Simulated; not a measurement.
# Dielectric function and optical constants of Bi, part 2 of 2

Aim: the dielectric function of Bi, and the optical constants that follow from it. The cell comes from an older database entry, whose edges can differ from later determinations, mostly by under a per cent.

DFT, r2SCAN, plane-wave PAW, default files, scalar-relativistic, independent-particle optical response without local fields.

So far. Step 2 (Ground state and bands): There are states at the Fermi level within the smearing, so the occupations stay smeared and the carriers get a Drude term. The cell is left with a pressure of 1.2 GPa and forces up to 0.02 eV/Å, as it stands unrelaxed at this level.

The database entry behind the starting cell lists a temperature near 78 K, so it need not match the best structure at ambient conditions.

## 3. Spectrum

With the density converged, the vertical transitions are summed over the zone.

This step: DFT, r2SCAN, plane-wave PAW, default files, scalar-relativistic, independent-particle optical response without local fields.

input.yaml reads:

```yaml
crystal:
  lattice:
    - [2.2675, 1.3091417354, 3.938]
    - [-2.2675, 1.3091417354, 3.938]
    - [0.0, -2.6182834708, 3.938]
  atoms:
    - { symbol: Bi, position: [0.766, 0.766, 0.766] }
    - { symbol: Bi, position: [0.234, 0.234, 0.234] }
kpoints:
  mp_grid: { grid: [9, 9, 9] }
scf:
  occupations: { method: fermi_dirac, width: 0.05 }
hamiltonian:
  xc: r2scan
  pseudopotentials: { kind: paw }
output:
  optics:
    e_range: [0, 14]
    de: 0.05
    sigma: 0.1
    drude_damping: 0.05
    nscf_kmesh: { grid: [12, 12, 12] }
    bands: { spectra_wanted_up_to: 14 }
```

Launch:

```
$ dft run input.yaml --threads 4 --pin off --max-ram 8192MiB --backend cpu --events-out ev --progress --plain --runs-dir out
```

Numbers of over 12 decimals in the logs are rounded to 6 here.

What it wrote:

```text
[...]
Crystal: 2 atoms, lattice volume = 70.139 Å³
Basis set: ecut = 500 eV, 1785 PW (Γ), exchange–correlation on 144×144×144 points (64 copies of the dense FFT grid, shifted against one another)
Bands: 19, of which v1, the nominal top of the filled ones, is band 15 counted from 1 (14 counted from 0)
Symmetry: 12 space group operations
[...]
k-points: 85 of 729
[...]
SCF iter   1: F=—  HF=-24822.097254 eV  |F-HF|=—  |Δ(HF+E_count)|=         —  Δρ=3.36e-3  dr2=5.48e-3  dr2_τ=1.56e-3  ethr=1.77e-3  ⟨swp⟩=6.4  Hψ=7936  notcnv=0
[...]
SCF iter   9: F=-24822.107171 eV  HF=-24822.107171 eV  |F-HF|=0.00e0  |Δ(HF+E_count)|=  7.28e-12  Δρ=1.58e-8  dr2=1.62e-13  dr2_τ=4.75e-15  ethr=1.00e-12  ⟨swp⟩=3.0  Hψ=3688  notcnv=0
SCF 1 converged in 9 iterations: F = -24822.107171 eV  dr2 = 1.62e-13
[...]
NSCF: frozen V_eff on 189 k-points
output.optics: what the bands over the 41 summed would add to eps1, eps2 and the energy-loss function is held between a lower and an upper bound (8 Lanczos steps). eps1, eps2 and their loss function (loss_summed_bands) are given on every row as the summed bands alone make them. Along an axis, on a row where the two bounds hold the loss function to about 1 % of the greater of itself and 0.5 % of |1/eps|, its cell (loss_completed) is given, with the completed eps1 and eps2 that it is formed of (a cell that is left empty reads nan in the table and null in the record). The two bounds hold it so along every axis on all 280 rows up to 14.000 eV. [rest of the remark cut]
SCF converged after 9 iterations
Free energy (F): -24822.107171 eV
[...]
Internal energy: -24822.106068 eV  (E = F + TS)
E sigma→0 (E₀):  -24822.106620 eV
Entropy (-TS):   -0.001103 eV (-0.551 meV/atom)
Fermi energy:    9.673568 eV
[...]
--- Band table (eV; the first three rows and the last of 85) ---
  k-point 0: bands = [... 11 lower, 2.1258, 8.0642, 8.3042, 8.3042, 12.2913, 12.7794, 12.7794, 15.7732]
  k-point 1: bands = [... 11 lower, 1.8186, 8.1181, 8.2961, 8.3395, 12.0871, 12.2979, 12.4932, 15.2422]
  k-point 2: bands = [... 11 lower, 1.0303, 8.1485, 8.2887, 8.5395, 11.2126, 11.6877, 11.8491, 15.2082]
  k-point 84: bands = [... 11 lower, -0.5546, 7.2848, 8.5257, 9.0959, 10.4976, 10.9302, 12.2856, 16.7830]
```

It took 6.7 min on 4 threads of Intel Xeon at 2.50GHz (Skylake/Cascade Lake), shared host; peak memory 2.1 GiB; 26 min of CPU time.

Numbers from this step:

* main peak of the optical conductivity above 1 eV, first axis: 1.245 eV
* Drude plasma energy, first axis: 2.265 eV
* bands summed: 41
* spectra valid up to: 23.42 eV
* program's estimate of the k-sum error in Im epsilon: 0.13 %
* electrons in the f-sum: 23.11

Im ε against photon energy; read off at these points:

```
photon energy (eV)  E ∥ x or y  E ∥ z
             0.450         139   34.6
             0.500         137   34.6
             0.750         102   35.6
             1.000        90.9   43.7
             1.250        82.7   53.3
             1.500        65.6   56.8
             1.750        50.1   65.9
             1.800        47.1   66.8
             2.000        35.0   61.8
             2.250        20.0   34.2
             2.500        12.3   21.0
             2.750        8.39   13.6
             3.000        6.12   9.51
             3.250        4.68   6.97
             3.500        3.77   5.18
             3.750        3.28   4.15
             4.000        2.85   3.34
             4.250        2.67   2.66
             4.500        2.48   2.37
             4.750        2.39   2.16
             5.000        2.59   2.21
             5.250        3.22   2.69
             5.500        4.77   3.97
             5.750        5.74   4.54
             6.000        3.23   3.26
             6.250        2.39   2.58
             6.500        2.32   2.60
             6.750        3.27   3.58
             7.000        4.29   4.74
             7.250        3.87   4.99
             7.500        3.80   4.24
             7.750        2.93   3.61
             8.000        2.38   2.90
             8.250        1.99   2.44
             8.500        1.68   2.09
             8.750        1.46   1.83
             9.000        1.28   1.51
             9.250        1.20   1.28
             9.500        1.16   1.18
             9.750        1.12   1.17
            10.000        1.03   1.16
            10.250       0.958   1.11
            10.500       0.917   1.06
            10.750       0.835  0.979
            11.000       0.815  0.963
            11.250       0.783  0.909
            11.500       0.744  0.857
            11.750       0.687  0.796
            12.000       0.642  0.752
            12.250       0.691  0.764
            12.500       0.685  0.746
            12.750       0.655  0.716
            13.000       0.617  0.665
            13.250       0.581  0.609
            13.500       0.557  0.580
            13.750       0.533  0.555
            14.000       0.506  0.539
```

Table of Re ε by photon energy:

```
photon energy (eV)  E ∥ x or y    E ∥ z
               0.5        51.2     39.3
               1.0        10.6     42.8
               1.5       -23.9     22.6
               2.0       -33.4    -18.1
               2.5       -23.9    -24.8
               3.0       -14.8    -16.1
               3.5       -9.38    -10.5
               4.0       -6.11    -6.87
               4.5       -3.81    -4.11
               5.0       -1.69    -1.84
               5.5      -0.402   -0.384
               6.0       -3.24    -2.12
               6.5       -1.05   -0.255
               7.0       -1.07    0.150
               7.5       -2.29    -2.17
               8.0       -2.47    -2.44
               8.5       -2.03    -2.09
               9.0       -1.57    -1.80
               9.5       -1.18    -1.23
              10.0      -0.991   -0.930
              10.5      -0.786   -0.773
              11.0      -0.579   -0.602
              11.5      -0.450   -0.489
              12.0      -0.271   -0.331
              12.5      -0.184   -0.236
              13.0      -0.137   -0.193
              13.5     -0.0511  -0.0799
              14.0      0.0188   0.0249
```

Loss function −Im 1/ε at q → 0 against energy loss; read off at these points:

```
energy loss (eV)  E ∥ x or y   E ∥ z
           0.500     0.00641  0.0126
           0.750     0.00940  0.0116
           1.000      0.0109  0.0117
           1.250      0.0119  0.0139
           1.500      0.0134  0.0152
           1.750      0.0146  0.0149
           2.000      0.0149  0.0149
           2.250      0.0149  0.0161
           2.500      0.0171  0.0198
           2.750      0.0200  0.0229
           3.000      0.0240  0.0272
           3.250      0.0291  0.0318
           3.500      0.0369  0.0376
           3.750      0.0488  0.0467
           4.000      0.0628  0.0573
           4.250      0.0904  0.0709
           4.500       0.120   0.105
           4.750       0.183   0.159
           5.000       0.271   0.267
           5.150       0.303   0.334
           5.250       0.295   0.344
           5.500       0.208   0.250
           5.750       0.137   0.199
           6.000       0.154   0.215
           6.250       0.229   0.312
           6.500       0.357   0.381
           6.550       0.369   0.366
           6.750       0.303   0.278
           7.000       0.219   0.211
           7.250       0.212   0.186
           7.500       0.193   0.187
           7.750       0.192   0.187
           8.000       0.202   0.202
           8.250       0.220   0.218
           8.500       0.243   0.239
           8.750       0.273   0.258
           9.000       0.312   0.274
           9.250       0.375   0.329
           9.500       0.425   0.405
           9.750       0.465   0.483
          10.000       0.504   0.525
          10.250       0.572   0.567
          10.500       0.628   0.616
          10.750       0.714   0.686
          11.000       0.815   0.747
          11.250       0.889   0.801
          11.500       0.984   0.880
          11.750        1.10   0.977
          12.000        1.32    1.11
          12.250        1.33    1.16
          12.500        1.36    1.22
          12.750        1.43    1.28
          13.000        1.54    1.39
          13.250        1.68    1.56
          13.500        1.78    1.69
          13.750        1.88    1.80
          14.000        1.97    1.85
```

Values under 1 per cm are given as 1. Absorption coefficient against photon energy:

```
photon energy (eV)  E ∥ x or y (1/cm)  E ∥ z (1/cm)
             0.500              3.5e5         1.3e5
             1.000              6.4e5         3.1e5
             1.500              1.0e6         6.7e5
             2.000              1.3e6         1.3e6
             2.500              1.3e6         1.4e6
             3.000              1.2e6         1.3e6
             3.500              1.1e6         1.2e6
             4.000              1.0e6         1.1e6
             4.500              9.3e5         9.6e5
             5.000              7.8e5         7.8e5
             5.500              9.0e5         8.2e5
             6.000              1.2e6         1.1e6
             6.500              8.8e5         7.9e5
             7.000              1.2e6         1.1e6
             7.500              1.4e6         1.4e6
             8.000              1.4e6         1.4e6
             8.500              1.3e6         1.4e6
             9.000              1.2e6         1.3e6
             9.500              1.1e6         1.2e6
            10.000              1.1e6         1.1e6
            10.500              1.1e6         1.1e6
            11.000              9.9e5         1.0e6
            11.500              9.5e5         1.0e6
            12.000              8.5e5         9.2e5
            12.500              8.5e5         9.0e5
            13.000              8.2e5         8.8e5
            13.500              7.6e5         7.9e5
            14.000              7.0e5         7.2e5
```

The reflectivity at normal incidence has structure finer than the step of the table below, so its rows give means over 0.5 eV, whole bins alone (the curve runs from 0.3 to 14 eV). Peaks (eV: height): E ∥ x or y 2.60: 83.9, 6.00: 54.7, 8.45: 53.5; E ∥ z 2.75: 79.6, 5.95: 44.7, 9.05: 52.3.

Table of reflectivity at normal incidence by photon energy; means over each step:

```
photon energy (eV)  E ∥ x or y (%)  E ∥ z (%)
               1.0            73.7       62.4
               1.5            76.2       66.0
               2.0            80.3       74.5
               2.5            83.7       79.2
               3.0            83.1       79.3
               3.5            80.2       78.0
               4.0            74.0       74.8
               4.5            63.2       67.2
               5.0            42.2       45.6
               5.5            34.7       31.5
               6.0            52.7       42.0
               6.5            35.8       27.2
               7.0            34.8       30.4
               7.5            45.1       42.9
               8.0            52.0       48.8
               8.5            53.3       50.1
               9.0            51.5       51.5
               9.5            46.3       47.0
              10.0            44.1       40.6
              10.5            41.3       38.2
              11.0            37.5       35.1
              11.5            34.4       33.2
              12.0            29.5       29.5
              12.5            25.3       26.3
              13.0            24.1       25.5
              13.5            21.5       22.4
```

Optical constants at common wavelengths, from n + ik = √ε:

```
wavelength (nm)  n xy   k xy  R (%) xy  1/α xy   n z    k z  R (%) z   1/α z
           1550  7.71  6.384      73.6   19 nm  7.03  2.599     60.5   47 nm
           1064  6.51  6.754      74.5   13 nm  7.05  3.669     64.0   23 nm
            633  2.90  6.449      79.6  7.8 nm  5.07  6.265     73.4  8.0 nm
            405  0.75  3.812      82.9  8.5 nm  1.09  4.057     79.1  7.9 nm
            365  0.62  3.272      81.3  8.9 nm  0.83  3.499     78.6  8.3 nm
            308  0.56  2.504      74.3  9.8 nm  0.62  2.664     74.6  9.2 nm
            193  0.79  1.429      39.7   11 nm  1.00  1.260     28.5   12 nm
```

A polished face would reflect 81 % of daylight and look near white (CIE x = 0.309, y = 0.328 under D65).

## 4. What came out

```yaml
gap_on_the_path: 0 eV
main_peak_of_the_optical_conductivity_above_1_ev_first_axis: 1.25 eV
drude_plasma_energy_first_axis: 2.26 eV
```

At this level (r2SCAN, independent particles) Bi is a metal with a Drude plasma energy of 2.3 eV along x, 2.3 eV along y and 1.9 eV along z; it reflects 83 % at 550 nm for E ∥ x. Along x the bare Drude plasma energy is 2.3 eV; Re ε first rises through zero at 0.16 eV, far lower, because interband transitions screen the carriers. Im ε is 172 there, so the loss peak at that energy is weak. A polished face would reflect 81 % of daylight and look near white (CIE x = 0.309, y = 0.328 under D65). In the base run ε includes the program's bounded estimate of what the bands above those summed add. The carriers' damping of 0.05 eV is typed, not computed; at 0.8 eV the carriers give 1 % of Im ε along the first axis; the rest comes from the sum over bands, which at low energy also holds close bands and the noise of the mesh. Spin-orbit coupling is left out although heavy atoms are present. The Fermi-Dirac width of 0.05 eV acts as an electron temperature of 580 K in the carriers' term.

[Logs are printed without paths, hosts, clocks, repeated set-up lines and the standing remarks that a program may print on its own settings, such as how far it seeks lower states.]

[Hosts, paths, dates, database ids (printed as entryN), source tags and the programs' standing remarks are cut or masked in the printed files.]
